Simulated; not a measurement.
## MoSe2: convergence and level of theory in optics

How far do the settings move the optical read-outs of MoSe2? The cell comes from an older database entry, whose edges can differ from later determinations, mostly by under a per cent.

Method: DFT, PBE, plane-wave PAW, default files, scalar-relativistic, independent-particle optical response without local fields.

The database entry behind the starting cell has ideal inner coordinates that were not refined, so it need not match the best structure at ambient conditions.

### Step 1. The starting structure

Symmetry: P6_3/mmc, No. 194, hexagonal system. The conventional cell has a = 3.288 Å, b = 3.288 Å, c = 12.900 Å, α = 90.00°, β = 90.00°, γ = 120.00°. Nearest to Mo lie 6 Se at 2.49 Å. Nearest to Se lie 3 Mo at 2.49 Å. Farther neighbours and most contacts between anions are not listed.

### Step 2. Spectrum

The spectrum is a sum over vertical transitions between filled and empty bands at the fixed density, so many empty bands are needed.

File input.yaml:

```yaml
crystal:
  lattice:
    - [3.288, 0.0, 0.0]
    - [-1.644, 2.8474915276, 0.0]
    - [0.0, 0.0, 12.9]
  atoms:
    - { symbol: Mo, position: [0.6666666667, 0.3333333333, 0.75] }
    - { symbol: Mo, position: [0.3333333333, 0.6666666667, 0.25] }
    - { symbol: Se, position: [0.6666666667, 0.3333333333, 0.375] }
    - { symbol: Se, position: [0.3333333333, 0.6666666667, 0.875] }
    - { symbol: Se, position: [0.6666666667, 0.3333333333, 0.125] }
    - { symbol: Se, position: [0.3333333333, 0.6666666667, 0.625] }
kpoints:
  mp_grid: { grid: [8, 8, 2] }
scf:
  occupations: { method: fixed }
hamiltonian:
  xc: pbe
  pseudopotentials: { kind: paw }
output:
  optics:
    e_range: [0, 20]
    de: 0.05
    sigma: 0.1
    nscf_kmesh: { grid: [9, 9, 2] }
    bands: { spectra_wanted_up_to: 20 }
```

Started as:

```console
> dft run input.yaml --threads 4 --pin off --max-ram 8192MiB --backend cpu --events-out ev --progress --plain --runs-dir out
```

Numbers of over 12 decimals in the logs are rounded to 6 here.

The program printed:

```text
[...]
Crystal: 6 atoms, lattice volume = 120.777 Å³
Basis set: ecut = 420 eV, 2395 PW (Γ)
Bands: 56, of which v1, the nominal top of the filled ones, is band 46 counted from 1 (45 counted from 0)
[...]
Space group: P63/mmc (ITA 194), of the structure as read, at distance tolerance 4.9e-5 Å
k-points: 20 of 128
[...]
preconditioner: auto → Resta (q_TF=auto, 2.607 Å⁻¹)  ε∞=6.3  [insulator: Δε(μ)=0.945 eV  Ē_g=8.804 eV  n_scr=40 (ndim 8)  ℏωp=20.3 eV  f_vac=0.059  ε∞_Penn≈6.3]
[...]
SCF 1 converged in 10 iterations: F = -31792.218890 eV  dr2 = 7.88e-12
[...]
SCF converged after 10 iterations
Free energy (F): -31792.218890 eV
[...]
Fermi energy:    12.587282 eV
[...]
(head of the table of spectra)
# eps_inf(xx yy zz) = 17.277739 17.277739 10.525467
# eps_inf_bands = all
# eps_inf_summed_bands(xx yy zz) = 17.234296 17.234296 10.484015
# eps_inf_completed(xx yy zz) = 17.277739 17.277739 10.525467
# k_sum = mesh_cells
# eps2_relative_error = 0.0006
# eps_inf_relative_error = 0.0037
# f_sum_n_eff(xx yy zz) = 47.692237 47.692237 47.815575 of n_electrons = 92.000000
# f_sum_n_eff_momentum_only(xx yy zz) = 41.921315 41.921315 41.898516
# n_bands = 112
# n_bands_set_by = photon_energy
# valid_up_to_ev = 30.324881
# evaluated_top_ev = 93.800000
# all_electron_strengths = true
# band_completion = completed
# lanczos_steps = 7
# wanted_up_to_ev = 20.000000
# change_inside_cells = 0.0019 (estimated)
```

Run time: 96 s. Hardware: 4 threads of Arm Neoverse V2, shared host; peak memory 1.7 GiB; 6.3 min of CPU time.

This step gave:

- electronic dielectric constant ε∞, mean over x, y and z (by symmetry where fewer were run): 15.03
- absorption onset, first axis (α over 10⁴ cm⁻¹, or the direct gap if that lies higher): 1.377 eV
- main peak of Im epsilon, first axis: 2.772 eV
- photocurrent from vertical transitions in a film 500 nm thick on a perfect mirror (two passes), AM1.5G, no front reflection, all carriers collected: 33.69 mA/cm²
- least direct gap on the mesh: 1.377 eV
- bands summed: 112
- spectra valid up to: 30.32 eV
- program's estimate of the k-sum error in Im epsilon: 0.06 %
- electrons in the f-sum: 47.69

The Im ε has structure finer than the step of the table below, so its rows give means over 0.5 eV, whole bins alone (the curve runs from 0 to 20 eV). Peaks (eV: height): E ∥ x or y 2.75: 29.5, 4.20: 20.2, 9.90: 6.32; E ∥ z 2.40: 8.32, 4.75: 24.9, 5.45: 19.8, 8.80: 10.1.

The Im ε by photon energy; means over each step:

```csv
photon energy (eV),E ∥ x or y,E ∥ z
0.5,0,0
1.0,0.00555,0
1.5,5.02,0.00564
2.0,10.1,1.03
2.5,25.5,6.73
3.0,24.7,5.65
3.5,15.2,5.69
4.0,16.3,6.87
4.5,15.0,14.2
5.0,11.7,19.5
5.5,9.48,17.1
6.0,8.30,8.69
6.5,5.55,5.92
7.0,3.91,6.60
7.5,3.10,6.66
8.0,1.95,6.23
8.5,2.70,8.70
9.0,3.69,8.63
9.5,4.89,6.76
10.0,5.96,6.02
10.5,4.91,4.67
11.0,4.52,4.64
11.5,3.72,3.40
12.0,2.78,2.50
12.5,2.48,1.97
13.0,2.42,1.83
13.5,2.05,1.99
14.0,2.17,2.82
14.5,1.76,1.72
15.0,1.62,1.77
15.5,1.27,1.26
16.0,1.12,0.872
16.5,1.06,0.658
17.0,0.899,0.670
17.5,0.707,0.449
18.0,0.589,0.436
18.5,0.534,0.376
19.0,0.464,0.382
19.5,0.394,0.400
```

### Step 3. Functional LDA

Another local or semilocal functional on the same cell shows how much of the result is the choice of functional.

This step: DFT, LDA, plane-wave PAW, default files, scalar-relativistic, independent-particle optical response without local fields.

Changes to input.yaml since step 2:

```diff
@@ -17,3 +17,3 @@
 hamiltonian:
-  xc: pbe
+  xc: lda
   pseudopotentials: { kind: paw }
```

The program printed:

```text
[...]
Crystal: 6 atoms, lattice volume = 120.777 Å³
Basis set: ecut = 420 eV, 2395 PW (Γ)
Bands: 56, of which v1, the nominal top of the filled ones, is band 46 counted from 1 (45 counted from 0)
[...]
k-points: 20 of 128
[...]
SCF 1 converged in 10 iterations: F = -31223.056721 eV  dr2 = 6.87e-12
[...]
SCF converged after 10 iterations
Free energy (F): -31223.056721 eV
[...]
Fermi energy:    12.287745 eV
[...]
(head of the table of spectra)
# eps_inf(xx yy zz) = 17.568362 17.568362 10.834796
# eps_inf_bands = all
# eps_inf_summed_bands(xx yy zz) = 17.524830 17.524830 10.793220
# eps_inf_completed(xx yy zz) = 17.568362 17.568362 10.834796
# k_sum = mesh_cells
# eps2_relative_error = 0.0005
# eps_inf_relative_error = 0.0037
# f_sum_n_eff(xx yy zz) = 47.682329 47.682329 47.795024 of n_electrons = 92.000000
# f_sum_n_eff_momentum_only(xx yy zz) = 41.976679 41.976679 41.953100
# n_bands = 112
# n_bands_set_by = photon_energy
# valid_up_to_ev = 30.219678
# evaluated_top_ev = 93.550000
# all_electron_strengths = true
# band_completion = completed
# lanczos_steps = 7
# wanted_up_to_ev = 20.000000
# change_inside_cells = 0.0020 (estimated)
```

The job ended after 96 s (4 threads; peak memory 1.7 GiB; 6.3 min of CPU time).

This step gave:

- electronic dielectric constant ε∞, mean over x, y and z (by symmetry where fewer were run): 15.32
- absorption onset, first axis (α over 10⁴ cm⁻¹, or the direct gap if that lies higher): 1.373 eV
- main peak of Im epsilon, first axis: 2.744 eV
- photocurrent from vertical transitions in a film 500 nm thick on a perfect mirror (two passes), AM1.5G, no front reflection, all carriers collected: 33.81 mA/cm²
- least direct gap on the mesh: 1.373 eV
- spectra valid up to: 30.22 eV
- program's estimate of the k-sum error in Im epsilon: 0.05 %
- electrons in the f-sum: 47.68

The Im ε, E ∥ x or y has structure finer than the step of the table below, so its rows give means over 1 eV, whole bins alone (the curve runs from 0 to 20 eV). Peaks (eV: height): base run 2.8: 29.5, 4.2: 20.2, 9.9: 6.32; functional LDA 2.8: 29.7, 4.2: 20.5, 9.8: 6.17.

The runs together, line E ∥ x or y. The Im ε, E ∥ x or y by photon energy; means over each step:

```csv
photon energy (eV),base run,functional LDA
1,0.553,0.557
2,13.1,13.8
3,22.9,23.0
4,16.1,16.4
5,11.8,11.8
6,7.89,7.85
7,4.08,4.01
8,2.23,2.35
9,3.76,3.92
10,5.50,5.37
11,4.46,4.36
12,2.89,2.75
13,2.37,2.31
14,2.05,2.01
15,1.57,1.55
16,1.12,1.12
17,0.903,0.899
18,0.594,0.593
19,0.464,0.461
```

ε∞ goes from 15.0 to 15.3, the least direct gap goes from 1.38 to 1.37 eV, the onset goes from 1.38 to 1.37 eV and the main peak goes from 2.77 to 2.74 eV, at about the same cost.

### Step 4. Functional PBEsol

Against step 2, at the same geometry, the functional changes.

This step: DFT, PBEsol, plane-wave PAW, default files, scalar-relativistic, independent-particle optical response without local fields.

Changes to input.yaml since step 3:

```diff
@@ -17,3 +17,3 @@
 hamiltonian:
-  xc: lda
+  xc: pbesol
   pseudopotentials: { kind: paw }
```

Total energies of two functionals don't compare.

The program printed:

```text
[...]
Crystal: 6 atoms, lattice volume = 120.777 Å³
Basis set: ecut = 420 eV, 2395 PW (Γ)
Bands: 56, of which v1, the nominal top of the filled ones, is band 46 counted from 1 (45 counted from 0)
[...]
k-points: 20 of 128
[...]
SCF 1 converged in 10 iterations: F = -31496.002222 eV  dr2 = 4.20e-12
[...]
SCF converged after 10 iterations
Free energy (F): -31496.002222 eV
[...]
Fermi energy:    12.460063 eV
[...]
(head of the table of spectra)
# eps_inf(xx yy zz) = 17.428238 17.428238 10.714645
# eps_inf_bands = all
# eps_inf_summed_bands(xx yy zz) = 17.384823 17.384823 10.673191
# eps_inf_completed(xx yy zz) = 17.428238 17.428238 10.714645
# k_sum = mesh_cells
# eps2_relative_error = 0.0005
# eps_inf_relative_error = 0.0037
# f_sum_n_eff(xx yy zz) = 47.700014 47.700014 47.820121 of n_electrons = 92.000000
# f_sum_n_eff_momentum_only(xx yy zz) = 41.967558 41.967558 41.942910
# n_bands = 112
# n_bands_set_by = photon_energy
# valid_up_to_ev = 30.247128
# evaluated_top_ev = 93.600000
# all_electron_strengths = true
# band_completion = completed
# lanczos_steps = 7
# wanted_up_to_ev = 20.000000
# change_inside_cells = 0.0020 (estimated)
```

Elapsed: 97 s, on 4 threads; peak memory 1.7 GiB.

Read-outs, printed or worked out from the files:

* electronic dielectric constant ε∞, mean over x, y and z (by symmetry where fewer were run): 15.19
* absorption onset, first axis (α over 10⁴ cm⁻¹, or the direct gap if that lies higher): 1.375 eV
* main peak of Im epsilon, first axis: 2.765 eV
* photocurrent from vertical transitions in a film 500 nm thick on a perfect mirror (two passes), AM1.5G, no front reflection, all carriers collected: 33.74 mA/cm²
* least direct gap on the mesh: 1.375 eV
* spectra valid up to: 30.25 eV
* electrons in the f-sum: 47.70

The Im ε, E ∥ x or y has structure finer than the step of the table below, so its rows give means over 0.5 eV, whole bins alone (the curve runs from 0 to 20 eV). Peaks (eV: height): base run 2.75: 29.5, 4.20: 20.2, 9.90: 6.32; functional PBEsol 2.75: 29.6, 4.20: 20.6, 9.85: 6.38.

The runs together, line E ∥ x or y. Table of Im ε, E ∥ x or y by photon energy; means over each step:

```csv
photon energy (eV),base run,functional PBEsol
0.5,0,0
1.0,0.00555,0.00578
1.5,5.02,4.96
2.0,10.1,10.5
2.5,25.5,25.6
3.0,24.7,24.9
3.5,15.2,15.6
4.0,16.3,16.6
4.5,15.0,15.0
5.0,11.7,11.8
5.5,9.48,9.41
6.0,8.30,8.48
6.5,5.55,5.62
7.0,3.91,3.90
7.5,3.10,3.11
8.0,1.95,2.07
8.5,2.70,2.99
9.0,3.69,3.87
9.5,4.89,5.17
10.0,5.96,5.82
10.5,4.91,4.81
11.0,4.52,4.44
11.5,3.72,3.60
12.0,2.78,2.64
12.5,2.48,2.44
13.0,2.42,2.35
13.5,2.05,2.02
14.0,2.17,2.12
14.5,1.76,1.73
15.0,1.62,1.59
15.5,1.27,1.24
16.0,1.12,1.11
16.5,1.06,1.04
17.0,0.899,0.887
17.5,0.707,0.696
18.0,0.589,0.586
18.5,0.534,0.525
19.0,0.464,0.455
19.5,0.394,0.390
```

ε∞ goes from 15.0 to 15.2, the least direct gap stays at 1.38 eV, the onset stays at 1.38 eV and the main peak stays at 2.77 eV, at about the same cost.

### Step 5. Spin-orbit coupling

Does spin-orbit coupling matter here? It needs spinor wave functions, so it costs several times more.

This step: DFT, PBE, plane-wave PAW, default files, with spin-orbit coupling, independent-particle optical response without local fields.

Changes to input.yaml since step 4:

```diff
@@ -17,4 +17,7 @@
 hamiltonian:
-  xc: pbesol
-  pseudopotentials: { kind: paw }
+  xc: pbe
+  pseudopotentials: { kind: paw_fr }
+magnetization:
+  noncollinear: true
+  spin_orbit: true
 output:
```

The program printed:

```text
[...]
Crystal: 6 atoms, lattice volume = 120.777 Å³
Basis set: ecut = 420 eV, 2395 PW (Γ)
Bands: 112, of which v1, the nominal top of the filled ones, is band 92 counted from 1 (91 counted from 0)
[...]
k-points: 20 of 128
[...]
SCF 1 converged in 13 iterations: F = -31795.214265 eV  dr2 = 1.80e-12
[...]
SCF converged after 13 iterations
Magnetization: |M| = 0.0000 μB,  M = (+0.0000, +0.0000, +0.0000) μB
[...]
Free energy (F): -31795.214265 eV
[...]
Fermi energy:    12.600035 eV
[...]
(head of the table of spectra)
# eps_inf(xx yy zz) = 17.338727 17.338727 10.533436
# eps_inf_bands = all
# eps_inf_summed_bands(xx yy zz) = 17.294348 17.294348 10.491281
# eps_inf_completed(xx yy zz) = 17.338727 17.338727 10.533436
# k_sum = mesh_cells
# eps2_relative_error = 0.0005
# eps_inf_relative_error = 0.0037
# f_sum_n_eff(xx yy zz) = 47.557507 47.557507 47.696038 of n_electrons = 92.000000
# f_sum_n_eff_momentum_only(xx yy zz) = 41.848405 41.848405 41.834872
# n_bands = 222
# n_bands_set_by = photon_energy
# valid_up_to_ev = 30.292109
# evaluated_top_ev = 93.500000
# all_electron_strengths = true
# band_completion = completed
# lanczos_steps = 7
# wanted_up_to_ev = 20.000000
# change_inside_cells = 0.0021 (estimated)
```

Wall time 28 min (4 threads); peak memory 4.4 GiB; 77 min of CPU time.

Numbers from this step:

```
electronic dielectric constant ε∞, mean over x, y and z (by symmetry where fewer were run)                                                          : 15.07
absorption onset, first axis (α over 10⁴ cm⁻¹, or the direct gap if that lies higher)                                                               : 1.322 eV
main peak of Im epsilon, first axis                                                                                                                 : 2.788 eV
photocurrent from vertical transitions in a film 500 nm thick on a perfect mirror (two passes), AM1.5G, no front reflection, all carriers collected : 35.38 mA/cm²
least direct gap on the mesh                                                                                                                        : 1.322 eV
bands summed                                                                                                                                        : 222
spectra valid up to                                                                                                                                 : 30.29 eV
electrons in the f-sum                                                                                                                              : 47.56
```

The Im ε, E ∥ x or y has structure finer than the step of the table below, so its rows give means over 1 eV, whole bins alone (the curve runs from 0 to 20 eV). Peaks (eV: height): base run 2.8: 29.5, 4.2: 20.2, 9.9: 6.32; spin-orbit coupling 2.8: 28.3, 4.2: 18.7, 9.9: 6.32.

The runs together, line E ∥ x or y. Table of Im ε, E ∥ x or y by photon energy; means over each step:

```csv
photon energy (eV),base run,spin-orbit coupling
1,0.553,0.797
2,13.1,13.1
3,22.9,22.8
4,16.1,15.7
5,11.8,11.9
6,7.89,7.95
7,4.08,4.10
8,2.23,2.27
9,3.76,3.74
10,5.50,5.48
11,4.46,4.46
12,2.89,2.90
13,2.37,2.36
14,2.05,2.05
15,1.57,1.57
16,1.12,1.12
17,0.903,0.904
18,0.594,0.597
19,0.464,0.465
```

ε∞ goes from 15.0 to 15.1, the least direct gap goes from 1.38 to 1.32 eV, the onset goes from 1.38 to 1.32 eV and the main peak goes from 2.77 to 2.79 eV, at 17 times the base run's time.

### Step 6. Norm-conserving files

Against step 2, at the same geometry, the potentials and the cutoff change.

Another family of potentials for the same physics.

This step: DFT, PBE, plane waves, norm-conserving files, scalar-relativistic, independent-particle optical response without local fields.

Changes to input.yaml since step 5:

```diff
@@ -18,6 +18,3 @@
   xc: pbe
-  pseudopotentials: { kind: paw_fr }
-magnetization:
-  noncollinear: true
-  spin_orbit: true
+  pseudopotentials: { kind: nc }
 output:
```

The cutoff isn't typed and follows the default for these files.

The program printed:

```text
[...]
Crystal: 6 atoms, lattice volume = 120.777 Å³
Basis set: ecut = 1170.089609 eV, 10961 PW (Γ)
Bands: 56, of which v1, the nominal top of the filled ones, is band 46 counted from 1 (45 counted from 0)
[...]
k-points: 20 of 128
[...]
SCF 1 converged in 9 iterations: F = -17023.547391 eV  dr2 = 1.15e-8
[...]
SCF converged after 9 iterations
Free energy (F): -17023.547391 eV
[...]
Fermi energy:    13.108908 eV
[...]
(head of the table of spectra)
# eps_inf(xx yy zz) = 17.317108 17.317108 10.562829
# eps_inf_bands = all
# eps_inf_summed_bands(xx yy zz) = 17.252934 17.252934 10.499923
# eps_inf_completed(xx yy zz) = 17.317108 17.317108 10.562829
# k_sum = mesh_cells
# eps2_relative_error = 0.0006
# eps_inf_relative_error = 0.0037
# f_sum_n_eff(xx yy zz) = 52.197701 52.197701 52.151540 of n_electrons = 92.000000
# f_sum_n_eff_momentum_only(xx yy zz) = 48.166476 48.166476 48.328204
# n_bands = 115
# n_bands_set_by = photon_energy
# valid_up_to_ev = 31.667706
# evaluated_top_ev = 95.000000
# band_completion = completed
# lanczos_steps = 12
# wanted_up_to_ev = 20.000000
# change_inside_cells = 0.0018 (estimated)
```

Run time: 2.3 min. Hardware: 4 threads; peak memory 2.2 GiB; 8.6 min of CPU time.

Read-outs, printed or worked out from the files:

- absorption onset, first axis (α over 10⁴ cm⁻¹, or the direct gap if that lies higher): 1.378 eV
- main peak of Im epsilon, first axis: 2.759 eV
- photocurrent from vertical transitions in a film 500 nm thick on a perfect mirror (two passes), AM1.5G, no front reflection, all carriers collected: 33.65 mA/cm²
- least direct gap on the mesh: 1.378 eV
- bands summed: 115
- spectra valid up to: 31.67 eV
- program's estimate of the k-sum error in Im epsilon: 0.06 %
- electrons in the f-sum: 52.20

The Im ε, E ∥ x or y has structure finer than the step of the table below, so its rows give means over 0.5 eV, whole bins alone (the curve runs from 0 to 20 eV). Peaks (eV: height): base run 2.75: 29.5, 4.20: 20.2, 9.90: 6.32; norm-conserving files 2.75: 29.7, 4.20: 20.2, 9.90: 6.21.

The runs together, line E ∥ x or y. Im ε, E ∥ x or y against photon energy; means over each step:

```csv
photon energy (eV),base run,norm-conserving files
0.5,0,0
1.0,0.00555,0.00530
1.5,5.02,5.00
2.0,10.1,10.2
2.5,25.5,25.8
3.0,24.7,24.6
3.5,15.2,15.3
4.0,16.3,16.3
4.5,15.0,14.9
5.0,11.7,11.7
5.5,9.48,9.46
6.0,8.30,8.23
6.5,5.55,5.50
7.0,3.91,3.90
7.5,3.10,3.07
8.0,1.95,1.94
8.5,2.70,2.72
9.0,3.69,3.68
9.5,4.89,4.85
10.0,5.96,5.86
10.5,4.91,4.81
11.0,4.52,4.44
11.5,3.72,3.66
12.0,2.78,2.74
12.5,2.48,2.43
13.0,2.42,2.36
13.5,2.05,2.00
14.0,2.17,2.11
14.5,1.76,1.72
15.0,1.62,1.58
15.5,1.27,1.24
16.0,1.12,1.08
16.5,1.06,1.03
17.0,0.899,0.871
17.5,0.707,0.680
18.0,0.589,0.562
18.5,0.534,0.508
19.0,0.464,0.440
19.5,0.394,0.373
```

ε∞ goes from 15.0 to 15.1, the least direct gap stays at 1.38 eV, the onset stays at 1.38 eV and the main peak goes from 2.77 to 2.76 eV, at 1.4 times the base run's time.

### Step 7. The ladder

Times are for 4 threads of Arm Neoverse V2, shared host. The series side by side:

```csv
no.,run,"electronic dielectric constant ε∞, mean over x, y and z (by symmetry where fewer were run)","absorption onset, first axis (α over 10⁴ cm⁻¹, or the direct gap if that lies higher) (eV)","main peak of Im epsilon, first axis (eV)",time,memory (GiB)
1,spectrum,15.03,1.377,2.772,96 s,1.7
2,functional LDA,15.32,1.373,2.744,96 s,1.7
3,functional PBEsol,15.19,1.375,2.765,97 s,1.7
4,spin-orbit coupling,15.07,1.322,2.788,28 min,4.4
5,norm-conserving files,15.07,1.378,2.759,2.3 min,2.2
```

### Step 8. Summary of results

```json
{
  "electronic dielectric constant ε∞, mean over x, y and z (by symmetry where fewer were run) (independent particles)": "15.0",
  "absorption onset, first axis (α over 10⁴ cm⁻¹, or the direct gap if that lies higher)": "1.38 eV",
  "main peak of Im epsilon, first axis": "2.77 eV",
  "photocurrent from vertical transitions in a film 500 nm thick on a perfect mirror (two passes), AM1.5G, no front reflection, all carriers collected": "33.7 mA/cm²"
}
```

What this shows: ε∞ moves most in “functional LDA” (+2 %) and “functional PBEsol” (+1 %). It changes by under 1 % in “spin-orbit coupling” and “norm-conserving files”. Lines 0.1 eV wide carry a tail of absorption under the direct gap, past the threshold already at 1.33 eV. Across the runs of step 7 the electronic dielectric constant ε∞, mean over x, y and z (by symmetry where fewer were run) runs from 15.03 (spectrum) to 15.32 (functional LDA), while the wall time spans a factor of 17. Excitons and phonon-assisted transitions are missing, and so are local fields; PBE gaps are as a rule too small, which pulls the onset down and ε∞ up. In the base run ε includes the program's bounded estimate of what the bands above those summed add.

[Logs are printed without paths, hosts, clocks, repeated set-up lines and the standing remarks that a program may print on its own settings, such as how far it seeks lower states.]

[Hosts, paths, dates, database ids (printed as entryN), source tags and the programs' standing remarks are cut or masked in the printed files.]
